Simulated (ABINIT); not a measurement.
# How the form of the self-energy moves the gap of CsI (Pm-3m)

Wanted: the gap of CsI (Pm-3m) under several approximations, with cost.

Calculated with ABINIT 10.8.3; PBE and many-body steps on it, plane waves.

This is a report of a sequence of runs, with most program output left out.

### 1. The starting structure

It takes space group Pm-3m (No. 221, cubic). Conventional cell: a = 4.567 Å, b = 4.567 Å, c = 4.567 Å, α = 90.00°, β = 90.00°, γ = 90.00°. Cs has 8 I at 3.95 Å nearest. Nearest to I lie 8 Cs at 3.95 Å. Farther neighbours and most contacts between anions are not listed.

The cell and positions come from the Crystallography Open Database and are kept as given unless a step says otherwise. Spin-orbit coupling is left out unless a step names it.

### 2. Empty states on the mesh, 4×4×4 mesh, 300 bands

This step: ABINIT 10.8.3; DFT, PBE, plane waves, norm-conserving pseudopotentials.

The sums over transitions need many empty states on a uniform mesh; this step solves for them.

Contents of run.abi:

```
acell 3*1.0 Angstrom
rprim 
  4.566700000000 0.000000000000 0.000000000000
  0.000000000000 4.566700000000 0.000000000000
  0.000000000000 0.000000000000 4.566700000000
ntypat 2
znucl 55 53
natom 2
typat 1 2
xred 
  0.000000000000 0.000000000000 0.000000000000
  0.500000000000 0.500000000000 0.500000000000
pp_dirpath "pseudos"
pseudos "Cs.upf, I.upf"
ecut 31
ngkpt 4 4 4
nshiftk 1
shiftk 0 0 0
kptopt 1
chksymbreak 0
irdden 1
istwfk *1
nband 300
prtvol 0
optdriver 6
gwr_task "HDIAGO"
paral_kgb 0
occopt 1
indata_prefix "in"
outdata_prefix "out"
tmpdata_prefix "tmp"
```

Command:

```
$ OMP_NUM_THREADS=1 mpirun -n 8 abinit run.abi > log
```

Wall time 2.1 min (8 MPI ranks of AMD EPYC 7R43, shared host); peak memory 13 GiB; 17 min of CPU time.

Numbers from this step:

```yaml
gap: 3.883 eV
k_of_the_valence_top: 0.5, 0.5, 0
k_of_the_conduction_bottom: 0, 0, 0
least_direct_gap: 3.968 eV
k_points_computed: 10
lowest_point_of_the_top_converged_band_above_the_valence_top: 111.3687 eV
```

On this mesh the gap is 3.883 eV.

The density comes from a self-consistent run that is not shown.

### 3. Screening, 4×4×4 mesh, 292 bands, screening to 190.5 eV

The RPA dielectric matrix is built and inverted for each q.

This step: RPA screening on PBE, plane waves, norm-conserving pseudopotentials.

Edit run.abi of step 2 so:

```diff
@@ -20,10 +20,11 @@
 chksymbreak 0
-irdden 1
 istwfk *1
-nband 300
-prtvol 0
-optdriver 6
-gwr_task "HDIAGO"
-paral_kgb 0
 occopt 1
+irdwfk 1
+optdriver 3
+nband 292
+ecuteps 7
+inclvkb 2
+awtr 1
+symchi 1
 indata_prefix "in"
```

The job ended after 99 s (8 MPI ranks; peak memory 3.2 GiB; 13 min of CPU time).

Numbers from this step:

* ε∞ with local fields, on this mesh, along the program's q direction: 3.123
* the same without local fields: 3.803
* plasma frequency: 15.22 eV
* plane waves in the screening matrix: 587

Local fields lower ε∞ by 18 %.

### 4. G0W0, Godby-Needs plasmon pole

The self-energy is evaluated for the states that the input lists, and the levels follow from it, in one-shot runs by the linearised quasiparticle equation.

This step: G0W0 on PBE, plane waves, norm-conserving pseudopotentials.

Edit run.abi of step 3 so:

```diff
@@ -23,8 +23,17 @@
 irdwfk 1
-optdriver 3
+optdriver 4
 nband 292
+gwcalctyp 0
+ecutsigx 31
+symsigma 1
+nkptgw 2
+kptgw 
+  0.5000000000 0.5000000000 0.0000000000
+  0.0000000000 0.0000000000 0.0000000000
+bdgw 
+  6 10
+  6 11
 ecuteps 7
-inclvkb 2
-awtr 1
-symchi 1
+irdscr 1
+ppmodel 1
 indata_prefix "in"
```

Run time: 2.4 min. Hardware: 8 MPI ranks; peak memory 4.3 GiB; 19 min of CPU time.

This step gave:

| Quantity | Value |
| --- | --- |
| G0W0 gap on the points computed | 5.692 eV |
| starting gap on the mesh | 3.883 eV |
| k of the valence top | 0.5, 0.5, 0 |
| k of the conduction bottom | 0, 0, 0 |
| Z at the valence top | 0.8 |
| Z at the conduction bottom | 0.844 |
| least direct G0W0 gap on the computed points | 5.79 eV |

The gap on the mesh goes from 3.88 eV to 5.69 eV, a correction of +1.81 eV.

### 5. G0W0, Hybertsen-Louie plasmon pole

Edit run.abi of step 4 so:

```diff
@@ -37,3 +37,3 @@
 irdscr 1
-ppmodel 1
+ppmodel 2
 indata_prefix "in"
```

Wall time 2.6 min (8 MPI ranks); peak memory 4 GiB; 21 min of CPU time.

This step gave:

```
G0W0 gap on the points computed              : 5.823 eV
starting gap on the mesh                     : 3.883 eV
k of the valence top                         : 0.5, 0.5, 0
k of the conduction bottom                   : 0, 0, 0
Z at the valence top                         : 0.834
Z at the conduction bottom                   : 0.858
least direct G0W0 gap on the computed points : 5.92 eV
```

Against G0W0 in ABINIT (4×4×4 mesh, 292 bands, screening to 190.5 eV, Godby-Needs plasmon pole), the gap moves by +0.131 eV.

### 6. G0W0, von der Linden-Horsch plasmon pole

Edit run.abi of step 5 so:

```diff
@@ -37,3 +37,3 @@
 irdscr 1
-ppmodel 2
+ppmodel 3
 indata_prefix "in"
```

Elapsed: 72 s, on 8 MPI ranks; peak memory 3.6 GiB.

Numbers from this step:

| Item | Value |
| --- | --- |
| G0W0 gap on the points computed | 5.793 eV |
| starting gap on the mesh | 3.883 eV |
| k of the valence top | 0.5, 0.5, 0 |
| k of the conduction bottom | 0, 0, 0 |
| least direct G0W0 gap on the computed points | 5.893 eV |

Against G0W0 in ABINIT (4×4×4 mesh, 292 bands, screening to 190.5 eV, Godby-Needs plasmon pole), the gap moves by +0.101 eV.

### 7. G0W0, Engel-Farid plasmon pole

Edit run.abi of step 6 so:

```diff
@@ -37,3 +37,3 @@
 irdscr 1
-ppmodel 3
+ppmodel 4
 indata_prefix "in"
```

Wall time 62 s (8 MPI ranks); peak memory 3.6 GiB.

Numbers from this step:

```
G0W0 gap on the points computed              : 5.753 eV
starting gap on the mesh                     : 3.883 eV
k of the valence top                         : 0.5, 0.5, 0
k of the conduction bottom                   : 0, 0, 0
least direct G0W0 gap on the computed points : 5.853 eV
```

Against G0W0 in ABINIT (4×4×4 mesh, 292 bands, screening to 190.5 eV, Godby-Needs plasmon pole), the gap moves by +0.061 eV.

### 8. Side by side

Times are wall times on 8 MPI ranks of AMD EPYC 7R43, shared host, good to a factor of about two. A run's time includes the screening step that it read.

```csv
run,mesh,bands,screening cutoff (eV),DFT gap (eV),gap on the mesh (eV),direct (eV),ε∞ used,time
"G0W0, Godby-Needs plasmon pole",4×4×4,292,190.5,3.883,5.692,5.790,3.12,4 min
"G0W0, Hybertsen-Louie plasmon pole",4×4×4,292,190.5,3.883,5.823,5.920,3.12,4.2 min
"G0W0, von der Linden-Horsch plasmon pole",4×4×4,292,190.5,3.883,5.793,5.893,3.12,2.8 min
"G0W0, Engel-Farid plasmon pole",4×4×4,292,190.5,3.883,5.753,5.853,3.12,2.7 min
```

### 9. What came out

```json
{
 "G0W0, Godby-Needs plasmon pole": "5.692 eV",
 "G0W0, Hybertsen-Louie plasmon pole": "5.823 eV",
 "G0W0, von der Linden-Horsch plasmon pole": "5.793 eV",
 "G0W0, Engel-Farid plasmon pole": "5.753 eV",
 "known limits": "not at the basis limit; no spin-orbit coupling"
}
```

In words: G0W0, Hybertsen-Louie plasmon pole: +0.131 eV against G0W0, Godby-Needs plasmon pole. G0W0, von der Linden-Horsch plasmon pole: +0.101 eV against G0W0, Godby-Needs plasmon pole. G0W0, Engel-Farid plasmon pole: +0.061 eV against G0W0, Godby-Needs plasmon pole. Bands and cutoff are finite, so the gap is not at the basis limit. The miss can reach some tenths of an eV and take either sign; the mesh is an error of its own. In the G0W0 runs levels were corrected at 2 k points alone, so a gap called «on the mesh» is the least over those, and an edge elsewhere would be missed. The many-body steps are scalar-relativistic: spin-orbit coupling is not in them.

[Paths, hosts, dates, memory and timing lines, banners, echoed tables and standing remarks are left out of the program output.]

[Logs are printed without paths, hosts, clocks, repeated set-up lines and the standing remarks that a program may print on its own settings, such as how far it seeks lower states.]

[Runs of the session that timed out or met a known fault of the program may be left out.]

[Hosts, paths, dates, database ids (printed as entryN), source tags and the programs' standing remarks are cut or masked in the printed files.]

[G0W0 gaps are taken among the corrected bands and points alone; a level outside them can change the order at an edge.]

[Where the unnamed code stands beside ABINIT at settings called matched, ABINIT's density can come from a denser mesh and the files from another edition; pairs whose starting gaps differed by over 0.03 eV were left out, so agreement reads better than it is.]
